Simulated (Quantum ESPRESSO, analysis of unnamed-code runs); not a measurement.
Entries from a set of simulations; values are calculated unless marked as measured.

## LiBr (Fm-3m):H_i (+1), modes by finite differences (Quantum ESPRESSO)

The cell holds 55 atoms: 27 Li, 27 Br and 1 H. Cell: a = 11.687 Å, b = 11.687 Å, c = 11.687 Å, α = 60.0°, β = 60.0°, γ = 60.0°. It derives from LiBr. Nearest the centre at fractional (0.417, 0.583, 0.583): Br28 at 1.25 Å, H55 at 1.32 Å, Li35 at 1.72 Å, Br16 at 2.78 Å, Br34 at 3.09 Å, Br12 at 3.09 Å, Br30 at 3.14 Å, Li51 at 3.19 Å. The cell carries charge +1.

```yaml
method: Quantum ESPRESSO plane-wave DFT, PBE, GBRV 1.5 PBE potentials; relaxation of all atoms of a defect supercell at fixed charge in a uniform background (and 2 further levels or steps)
program: Quantum ESPRESSO 7.5 and analysis of the unnamed code runs 0.2.0
settings_of_one_run: cutoff 612.256 eV, 143 bands, valence Br: 7.0, Li: 3.0, H: 1.0 e, potential kinds Br: us, Li: us, H: us
cost: 31 runs, 61 min in all on 4 MPI ranks of Arm Neoverse V1, shared host (the runs of this entry)
notes: The cell carries charge +1 in a uniform background. Limits: harmonic modes at zero temperature, one cell at the zone centre, and PBE’s own bond lengths, which move frequencies by a few per cent; hydrogen in a bridge or a short hydrogen bond is strongly anharmonic, and modes on the outer displaced atoms depend on the cut.
atoms_displaced: 5
highest_modes: 1014, 769, 645, 287 cm⁻¹
highest_mode_lies_on: H55, share 0.98
```

The highest mode lies at 1014 cm⁻¹, with a share of 0.98 on H55. In the relaxed cell the nearest neighbours of H55 are Br28 at 1.70 Å, Br16 at 1.71 Å and Li33 at 2.37 Å.

[Logs are printed without paths, hosts, clocks, repeated set-up lines and the standing remarks that a program may print on its own settings, such as how far it seeks lower states.]

[Hosts, paths, dates, database ids (printed as entryN), source tags and the programs' standing remarks are cut or masked in the printed files.]
